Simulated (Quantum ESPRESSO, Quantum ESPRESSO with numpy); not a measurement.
**CsBr: polar coupling, polarons and model mobilities**

Estimate the carrier mobilities of CsBr from masses, dielectric constants, phonons and deformation potentials.

Main program and level: Quantum ESPRESSO 7.5; DFT LDA, scalar-relativistic, plane waves, PseudoDojo norm-conserving pseudopotentials.

The database entry behind the starting cell differs from later determinations by our own check (0.1 to 0.3 % short, probably kX units), so it need not match the best structure at ambient conditions.

## Step 1: The starting structure

Symmetry: Pm-3m, No. 221, cubic system. The conventional cell has a = 4.286 Å, b = 4.286 Å, c = 4.286 Å, α = 90.00°, β = 90.00°, γ = 90.00°. Nearest to Cs lie 8 Br at 3.71 Å. Nearest to Br lie 8 Cs at 3.71 Å. Farther neighbours and most contacts between anions are not listed.

## Step 2: Ground state

The self-consistent density of the unstrained cell, on which its band runs build.

File scf.in:

```
&CONTROL
  calculation = 'scf'
  prefix      = 'x'
  outdir      = './tmp'
  pseudo_dir  = './pseudo'
  tprnfor     = .true.
  tstress     = .true.
/
&SYSTEM
  ibrav       = 0
  nat         = 2
  ntyp        = 2
  ecutwfc     = 48.0
  occupations = 'fixed'
  nbnd        = 10
/
&ELECTRONS
  conv_thr         = 1.0d-12
  mixing_beta      = 0.7
  electron_maxstep = 100
/
ATOMIC_SPECIES
 Cs    132.9055  Cs.upf
 Br     79.9040  Br.upf
CELL_PARAMETERS angstrom
     4.286000000    0.000000000    0.000000000
     0.000000000    4.286000000    0.000000000
     0.000000000    0.000000000    4.286000000
ATOMIC_POSITIONS crystal
 Cs     0.000000000   0.000000000   0.000000000
 Br     0.500000000   0.500000000   0.500000000
K_POINTS automatic
 6 6 6 0 0 0
```

The run is started by

```sh
> OMP_NUM_THREADS=1 mpirun -n 4 pw.x -nk 4 -in scf.in > scf.out
```

The program printed:

```text
Program PWSCF v.7.5

     This program is part of the open-source Quantum ESPRESSO suite
     for quantum simulation of materials; please cite
         "P. Giannozzi et al., J. Phys.:Condens. Matter 21 395502 (2009);
         "P. Giannozzi et al., J. Phys.:Condens. Matter 29 465901 (2017);
         "P. Giannozzi et al., J. Chem. Phys. 152 154105 (2020);
     in publications or presentations arising from this work. More details at

     Message from routine setup:
[...]
Total force =     0.000000     Total SCF correction =     0.000000

     Computing stress (Cartesian axis) and pressure

          total   stress  (Ry/bohr**3)                   (kbar)     P=      -17.05
  -0.00011588   0.00000000   0.00000000          -17.05        0.00        0.00
   0.00000000  -0.00011588   0.00000000            0.00      -17.05        0.00
   0.00000000   0.00000000  -0.00011588            0.00        0.00      -17.05

     Writing all to output data dir ./tmp/x.save/ :
     XML data file, charge density, pseudopotentials, collected wavefunctions

   JOB DONE.
[key lines of the parts left out:]
!    total energy              =     -78.70811125 Ry
convergence has been achieved in  10 iterations
```

Elapsed: 8.7 s, on 4 MPI ranks of Intel Xeon Platinum 8259CL at 2.50GHz (Skylake/Cascade Lake), shared host; peak memory 0.08 GiB.

This step gave:

```
free energy                  : -1070.8784 eV
energy per atom              : -535.4392 eV
volume per atom              : 39.37 Å³
pressure                     : -1.705 GPa
gap on the ground-state mesh : 4.134 eV
```

At this level the gap is 4.13 eV on the k-mesh of the self-consistent run, which can miss the band edges.

## Step 3: Curvature at the band edges

Central differences along 13 directions give the curvature at each extremum. Two step lengths are used, which the caption names.

File bands.in:

```
&CONTROL
  verbosity = 'high'
  calculation = 'bands'
  prefix      = 'x'
  outdir      = './tmp'
  pseudo_dir  = './pseudo'
/
&SYSTEM
  nbnd = 16
  ibrav       = 0
  nat         = 2
  ntyp        = 2
  ecutwfc     = 48.0
  occupations = 'fixed'
/
&ELECTRONS
  diago_full_acc = .true.
  diago_thr_init = 1.0d-9
  conv_thr         = 1.0d-12
  mixing_beta      = 0.7
  electron_maxstep = 100
/
ATOMIC_SPECIES
 Cs    132.9055  Cs.upf
 Br     79.9040  Br.upf
CELL_PARAMETERS angstrom
     4.286000000    0.000000000    0.000000000
     0.000000000    4.286000000    0.000000000
     0.000000000    0.000000000    4.286000000
ATOMIC_POSITIONS crystal
 Cs     0.000000000   0.000000000   0.000000000
 Br     0.500000000   0.500000000   0.500000000
K_POINTS crystal
 212
   0.000000000  0.000000000  0.000000000 1
   0.005457105  0.000000000  0.000000000 1
   0.000000000  0.005457105  0.000000000 1
   0.000000000  0.000000000  0.005457105 1
   0.003858756  0.003858756  0.000000000 1
   0.003858756 -0.003858756  0.000000000 1
   0.003858756  0.000000000  0.003858756 1
   0.003858756  0.000000000 -0.003858756 1
      [... 204 more points cut here ...]
```

The run is started by

```sh
> OMP_NUM_THREADS=1 mpirun -n 4 pw.x -nk 4 -in bands.in > bands.out
```

The program printed:

```text
[banner, memory and clock lines left out]
Program PWSCF v.7.5

     Atomic positions and unit cell read from directory:
     ./tmp/x.save/

     Message from routine setup:
     using ibrav=0 with symmetry is DISCOURAGED, use correct ibrav instead

     G-vector sticks info

     bravais-lattice index     =            0
     lattice parameter (alat)  =       8.0994  a.u.
     unit-cell volume          =     531.3163 (a.u.)^3
     number of atoms/cell      =            2
     number of atomic types    =            2
     number of electrons       =        16.00
[...]
k = 0.0055 0.0000 0.0000 (  2945 PWs)   bands (ev):

   -16.9527  -9.6030  -3.4699  -3.4698  -3.4698   2.8327   2.8333   2.8333
[...]
k = 0.0000 0.0055 0.0000 (  2945 PWs)   bands (ev):

[...]
k = 0.0000 0.0000 0.0055 (  2945 PWs)   bands (ev):

[...]
[... levels at further points cut ...]
          k = 0.0315-0.5315-0.5315 (  3002 PWs)   bands (ev):

   -16.8507  -9.5012  -4.0854  -4.0797  -3.2950   2.2268   2.2443   2.8085
     7.8876   8.1697   9.9566   9.9820  13.1799  13.3102  14.2377  14.3493

     XML data file, pseudopotentials, collected wavefunctions
```

Elapsed: 73 s, on 4 MPI ranks; peak memory 0.08 GiB.

This step gave:

| Item | Value |
| --- | --- |
| gap | 4.134 eV |
| least direct gap at the extrema | 4.134 eV |

Principal masses from central differences at 0.008 and 0.03 1/Å; none where several bands meet, where no mass tensor could be fitted or where the gap at the point is too small for a parabola; 0.04 and 0.08 1/Å away from Γ, extrapolated to zero step, since the plane-wave count jumps with k. Band extrema:

| band | point | k1 | k2 | k3 | valleys in the zone | degeneracy | E - E_VBM (eV) | direct gap there (eV) | m1 (m_e) | m2 (m_e) | m3 (m_e) | DOS mass of one valley (m_e) | conductivity mass (m_e) | non-parabolicity (1/eV) |
| --- | --- | --- | --- | --- | --- | --- | --- | --- | --- | --- | --- | --- | --- | --- |
| conduction | Γ | 0 | 0 | 0 | 1 | 1 | 4.134 | 4.134 | 0.291 | 0.291 | 0.291 | 0.291 | 0.291 | - |
| conduction | M | 0 | -0.5 | -0.5 | 3 | 1 | 5.005 | 5.01 | 0.322 | 0.647 | 0.647 | 0.513 | 0.484 | - |
| valence | Γ | 0 | 0 | 0 | 1 | 3 | 0 | 4.134 | - | - | - | - | - | - |
| valence | M | 0 | -0.5 | -0.5 | 3 | 1 | -0.005 | 5.01 | 0.504 | 3.62 | 3.62 | 1.88 | 1.18 | - |

The refined gap is 4.134 eV, within a few meV of the value on the ground-state mesh. The valence top is threefold here, which spin–orbit coupling would split.

## Step 4: Deformation potentials

Levels of different cells share no zero. Differences between bands need none; single edges are taken against the potential at the nuclei and a deep semicore band.

This step: DFT LDA, scalar-relativistic, plane waves, PseudoDojo norm-conserving pseudopotentials (Quantum ESPRESSO with numpy post-processing).

This step gave:

```yaml
bulk_modulus: 11.7 GPa
conduction_volume_potential: -2.269 eV, from the deepest semicore band
valence_volume_potential: 1.405 eV, from the deepest semicore band
c11: 26.5 GPa
c12: 4.2 GPa
c44: 5.8 GPa
shear_deformation_potential_b: -1.238 eV (Bir-Pikus, valence band at Γ)
shear_deformation_potential_d: -0.282 eV (Bir-Pikus, valence band at Γ)
effective_acoustic_potentials: 2.27, 2.52 eV, electrons and holes, as the scattering model takes them: the volume part, with a shear part where a uniaxial potential or b and d were obtained; below cubic symmetry the r.m.s. over the strain directions that were run, each counted once
volume_deformation_potential_of_the_gap: -3.673 eV, dE_gap/dlnV
pressure_coefficient_of_the_gap: 314.4 meV/GPa
```

Central differences at +-0.01; hydro per unit volume strain; trig: xy = yz = xz; mean over a degenerate set; potential at the nuclei: smooth potential under a Gaussian of 0.2 Å, mean over atoms; neither reference gives absolute potentials. Deformation, by row:

| strain | band | point | kx (Å⁻¹) | ky (Å⁻¹) | kz (Å⁻¹) | dE/d(strain), from the electrostatic potential at the nuclei (eV) | the same from the deepest semicore band (eV) | lowest branch less the mean (eV) | highest branch less the mean (eV) |
| --- | --- | --- | --- | --- | --- | --- | --- | --- | --- |
| hydro | conduction | Γ | 0 | 0 | 0 | -3.173 | -2.269 | - | - |
| hydro | valence | Γ | 0 | 0 | 0 | 0.5 | 1.405 | 0 | 0 |
| zz | conduction | Γ | 0 | 0 | 0 | -3.169 | -2.259 | - | - |
| zz | valence | Γ | 0 | 0 | 0 | 0.501 | 1.411 | -2.476 | 1.238 |
| trig | conduction | Γ | 0 | 0 | 0 | 0.024 | 0.026 | - | - |
| trig | valence | Γ | 0 | 0 | 0 | -0.003 | -0.001 | -0.977 | 0.489 |

One per cent more volume, by uniform scaling, moves the gap of 4.13 eV by -37 meV.

## Step 5: Linear response at Γ

Polar scattering is set by the two dielectric constants and the longitudinal optical modes, which linear response at the zone centre gives.

This step: DFT LDA, scalar-relativistic, plane waves, PseudoDojo norm-conserving pseudopotentials (Quantum ESPRESSO 7.5).

File ph.in:

```
phonons
&INPUTPH
  prefix = 'x'
  outdir = './tmp'
  fildyn = 'g.dyn'
  tr2_ph = 1.0d-16
  epsil  = .true.
/
0.000000000 0.000000000 0.000000000
```

scf.in is that of step 2.

The run is started by

```sh
> OMP_NUM_THREADS=1 mpirun -n 4 ph.x -nk 4 -in ph.in > ph.out
```

The program printed:

```text
[banner, memory and clock lines left out]
Program PHONON v.7.5

     ./tmp/x.save/

     IMPORTANT: XC functional enforced from input :
     Exchange-correlation= PW
                           (   1   4   0   0   0   0   0)
     Any further DFT definition will be discarded
     Please, verify this is what you really want

     G-vector sticks info

     Reading collected, re-writing distributed wavefunctions in ./tmp/

     Number and degeneracy of irreps per q-point
       N         xq(1)         xq(2)         xq(3)   N irreps
[...]
freq (    1) =       0.075399 [THz] =       2.515030 [cm-1]
     freq (    2) =       0.075399 [THz] =       2.515030 [cm-1]
     freq (    3) =       0.075399 [THz] =       2.515030 [cm-1]
     freq (    4) =       1.733221 [THz] =      57.814030 [cm-1]
     freq (    5) =       1.733221 [THz] =      57.814030 [cm-1]
     freq (    6) =       1.733221 [THz] =      57.814030 [cm-1]
 **************************************************************************

     Mode symmetry, O_h (m-3m)  point group:

     freq (   1-   3) =          2.5  [cm-1]   --> T_1u G_15  G_4- I
     freq (   4-   6) =         57.8  [cm-1]   --> T_1u G_15  G_4- I
```

It took 83 s on 4 MPI ranks; peak memory 0.24 GiB; 5.5 min of CPU time.

This step gave:

```yaml
gamma_frequencies: 2.52, 2.52, 2.52, 57.81, 57.81, 57.81 cm⁻¹ (negative: imaginary), no sum rule, no LO-TO term
gamma_symmetry: T_1u G_15 G_4- I, T_1u G_15 G_4- I, T_1u G_15 G_4- I, T_1u G_15 G_4- I, T_1u G_15 G_4- I, T_1u G_15 G_4- I
```

ε∞:

```
3.16 0.00 0.00
0.00 3.16 0.00
0.00 0.00 3.16
```

Born charge (rows field, columns displacement), before the sum rule (e), principal values of the symmetric part by kind of site:

| atom | atoms with these values | low | middle | high | mean |
| --- | --- | --- | --- | --- | --- |
| Cs1 | 1 | 1.32 | 1.32 | 1.32 | 1.32 |
| Br2 | 1 | -1.32 | -1.32 | -1.32 | -1.32 |

In full for Br2:

```
-1.32  0.00  0.00
 0.00 -1.32  0.00
 0.00  0.00 -1.32
```

Normalised displacements of the dynamical-matrix file; no sum rule. Modes at Γ, with each element's share of the kinetic energy:

| mode | frequency (cm⁻¹) | symmetry | Cs % | Br % |
| --- | --- | --- | --- | --- |
| 1 | 2.5 | T_1u G_15 G_4- I | 62 | 38 |
| 2 | 2.5 | T_1u G_15 G_4- I | 62 | 38 |
| 3 | 2.5 | T_1u G_15 G_4- I | 62 | 38 |
| 4 | 57.8 | T_1u G_15 G_4- I | 38 | 62 |
| 5 | 57.8 | T_1u G_15 G_4- I | 38 | 62 |
| 6 | 57.8 | T_1u G_15 G_4- I | 38 | 62 |

Displacements in mode 4 (57.8 cm⁻¹), the largest set to 1:
```
Cs1 -0.60  0.00  0.00
Br2  1.00  0.00  0.00
```

The ε∞ is isotropic, 3.16. Mean Born charge (rows field, columns displacement), before the sum rule: Cs1 1.32, Br2 -1.32 e.

## Step 6: dynmat.x

The dynamical matrix is diagonalised with the sum rule, and the modes' dipoles give the ionic part of the static constant.

File dynmat.in:

```
&INPUT
  fildyn = 'g.dyn'
  asr    = 'simple'
  fileig = 'dynmat.eig'
  lperm  = .true.
/
```

The run is started by

```sh
> dynmat.x -in dynmat.in > dynmat.out
```

The program printed:

```text
[banner, memory and clock lines left out]
Program DYNMAT v.7.5

     Reading Dynamical Matrix from file g.dyn
     ...Force constants read
     ...epsilon and Z* read
     A direction for q was not specified:TO-LO splitting will be absent

     Polarizability (A^3 units)
     multiply by 0.581738 for Clausius-Mossotti correction
        13.514158    0.000000    0.000000
         0.000000   13.514158    0.000000
         0.000000    0.000000   13.514158

     IR activities are in (D/A)^2/amu units

# mode   [cm-1]    [THz]      IR
    1     -0.00   -0.0000    0.0000
    2     -0.00   -0.0000    0.0000
    3     -0.00   -0.0000    0.0000
    4     57.76    1.7315    0.8068
    5     57.76    1.7315    0.8068
    6     57.76    1.7315    0.8068

Electronic dielectric permittivity tensor (relative, adimensional)
[...]
... with zone-center polar mode contributions
[...]
0.000000    9.709254    0.000000
         0.000000    0.000000    9.709254
```

Wall time 0.67 s (1 thread); peak memory 0.24 GiB.

Numbers from this step:

- frequencies: 0, 0, 0, 57.76, 57.76, 57.76 cm⁻¹

Unit eigenvectors of the mass-weighted matrix after the sum rule; no LO-TO term. Modes at Γ, with each element's share of the kinetic energy:

| mode | frequency (cm⁻¹) | symmetry | Cs % | Br % |
| --- | --- | --- | --- | --- |
| 1 | 0.0 | T_1u G_15 G_4- I | 62 | 38 |
| 2 | 0.0 | T_1u G_15 G_4- I | 62 | 38 |
| 3 | 0.0 | T_1u G_15 G_4- I | 62 | 38 |
| 4 | 57.8 | T_1u G_15 G_4- I | 38 | 62 |
| 5 | 57.8 | T_1u G_15 G_4- I | 38 | 62 |
| 6 | 57.8 | T_1u G_15 G_4- I | 38 | 62 |

Each mode apart, no LO-TO term. Lines of the infrared spectrum (strongest = 100):

| position (cm⁻¹) | lines merged | label | IR intensity, relative |
| --- | --- | --- | --- |
| 58 | 3 | T_1u G_15 G_4- I | 100 |

ε₀ (ions relaxed, fixed cell):

```
9.71 0.00 0.00
0.00 9.71 0.00
0.00 0.00 9.71
```

The highest mode in this list at Γ, 57.8 cm⁻¹, has its largest share on Br (62 % of the kinetic energy). The infrared spectrum is led by the line at 58 cm⁻¹ (T_1u G_15 G_4- I).

## Step 7: Zone-centre modes with the field of longitudinal waves

File dynmat.in:

```
&INPUT
  fildyn = 'g.dyn'
  asr    = 'simple'
  fileig = 'dynmat.eig'
  q(1)   = 1.0
  q(2)   = 0.0
  q(3)   = 0.0
/
```

The run is started by

```sh
> dynmat.x -in dynmat.in > dynmat.out
```

The program printed:

```text
[banner, memory and clock lines left out]
Program DYNMAT v.7.5

     Reading Dynamical Matrix from file g.dyn
     ...Force constants read
     ...epsilon and Z* read

     Polarizability (A^3 units)
     multiply by 0.581738 for Clausius-Mossotti correction
        13.514158    0.000000    0.000000
         0.000000   13.514158    0.000000
         0.000000    0.000000   13.514158

     IR activities are in (D/A)^2/amu units

# mode   [cm-1]    [THz]      IR
    1     -0.00   -0.0000    0.0000
    2     -0.00   -0.0000    0.0000
    3      0.00    0.0000    0.0000
    4     57.76    1.7315    0.8068
    5     57.76    1.7315    0.8068
    6    101.29    3.0365    0.8068
```

Elapsed: 0.64 s, on 1 thread; peak memory 0.24 GiB.

This step gave:

| Item | Value |
| --- | --- |
| frequencies | 0, 0, 0, 57.76, 57.76, 101.3 cm⁻¹ |

## Step 8: Models fed with these numbers

The masses and dielectric data now enter closed formulas: Feynman's polaron for polar coupling.

This step: DFT LDA, scalar-relativistic, plane waves, PseudoDojo norm-conserving pseudopotentials (Quantum ESPRESSO with numpy post-processing).

This step gave:

```
electron hydrogenic level : 42 meV, effective-mass donor or acceptor, conductivity mass and static constant
electron bohr radius      : 17.7 Å
```

Isotropic Froehlich model, one effective LO mode; binding, v, w, mass and radius near 0 K, while the mobility takes v and w at 300 K. Polarons, by row:

| carrier | Froehlich alpha | alpha hw (meV) | Feynman binding energy (meV) | v | w | model mass v²/w² (band masses) | radius (Å) | Hellwarth mobility at 300 K (cm²/Vs) |
| --- | --- | --- | --- | --- | --- | --- | --- | --- |
| electron | 3.79 | 47.7 | 50.8 | 3.58 | 2.35 | 2.31 | 39.3 | 24.1 |
| hole | 13.7 | 172 | 286 | 24.8 | 1.09 | 516 | 3.13 | 0.095 |

Polar modes alone. Table of electron mobility, Hellwarth polaron by temperature:

| temperature (K) | electron mobility, Hellwarth polaron (cm²/Vs) |
| --- | --- |
| 100 | 42.6 |
| 150 | 32.1 |
| 200 | 28 |
| 300 | 24.1 |
| 400 | 21.9 |
| 500 | 20.4 |
| 700 | 18.2 |

Polar modes alone. Table of hole mobility, Hellwarth polaron by temperature:

| temperature (K) | hole mobility, Hellwarth polaron (cm²/Vs) |
| --- | --- |
| 100 | 0.346 |
| 150 | 0.114 |
| 200 | 0.0856 |
| 300 | 0.095 |
| 400 | 0.12 |
| 500 | 0.145 |
| 700 | 0.183 |

Formulas: α = (e²/4πε₀ħ)(1/ε∞ − 1/ε₀)√(m/2ħω) with the density-of-states mass of one valley; Feynman's variational v and w at temperature (Ōsaka), with Hellwarth's mobility on the conductivity mass; acoustic rate ∝ D² kT g(E)/C; Brooks–Herring impurities; elastic rates added at each energy, and the polar term solved with its in-scattering on Rode's ladder of energies E ± ħω; hydrogenic level 13.6 eV · m/ε₀² on the conductivity mass.

The models took:

| Item | Value |
| --- | --- |
| masses from | DFT LDA, scalar-relativistic, plane waves, PseudoDojo norm-conserving pseudopotentials  |
| coupling from | DFT LDA, scalar-relativistic, plane waves, PseudoDojo norm-conserving pseudopotentials  |
| ε∞ | 3.157  |
| ε static | 9.709  |
| LO energy | 12.56 meV, effective (Hellwarth-Biaggio B) |
| longitudinal modulus | 22.2 GPa |
| potential reference | deepest semicore band  |
| electron DOS mass | 0.291 m_e, one valley and band |
| electron conductivity mass | 0.291 m_e |
| electron valleys or bands | 1  |
| hole DOS mass | 3.77 m_e, one valley and band |
| hole conductivity mass | 2.14 m_e |
| hole valleys or bands | 3  |

## Step 9: Results

* electron polaron: α = 3.79, binding 50.8 meV, Hellwarth mobility (polar modes) 24.1 cm²/Vs at 300 K
* hole polaron: α = 13.7, binding 286 meV, Hellwarth mobility (polar modes) 0.095 cm²/Vs at 300 K
* electron hydrogenic level: 42 meV, effective-mass donor or acceptor, conductivity mass and static constant
* electron bohr radius: 17.7 Å

The electron couples with intermediate strength. The hole couples strongly (α over 6): the continuum model fails near the lattice spacing, and a small polaron is likely. No relaxation-time mobility is given for the electron: its polar coupling is too strong for a scattering picture. No relaxation-time mobility is given for the hole: its polar coupling is too strong for a scattering picture. The continuum model cannot tell whether a carrier traps itself on a few atoms, as holes do in many halides and oxides. The polaron radius of the hole lies under the size of the cell, where the continuum picture fails. These are closed-form models on parabolic, isotropic bands, good for trends. They leave out intervalley, optical deformation and piezoelectric scattering, so where polar coupling is weak the mobilities can be several times too high, for holes up to ten times. Semilocal functionals usually give gaps that are too small, and light masses that are too light along with them. Spin–orbit coupling is left out, which can shift and split bands of the heavier elements.

[Launcher and loader lines and one remark on files are left out of these logs.]

[Logs are printed without paths, hosts, clocks, repeated set-up lines and the standing remarks that a program may print on its own settings, such as how far it seeks lower states.]

[Hosts, paths, dates, database ids (printed as entryN), source tags and the programs' standing remarks are cut or masked in the printed files.]
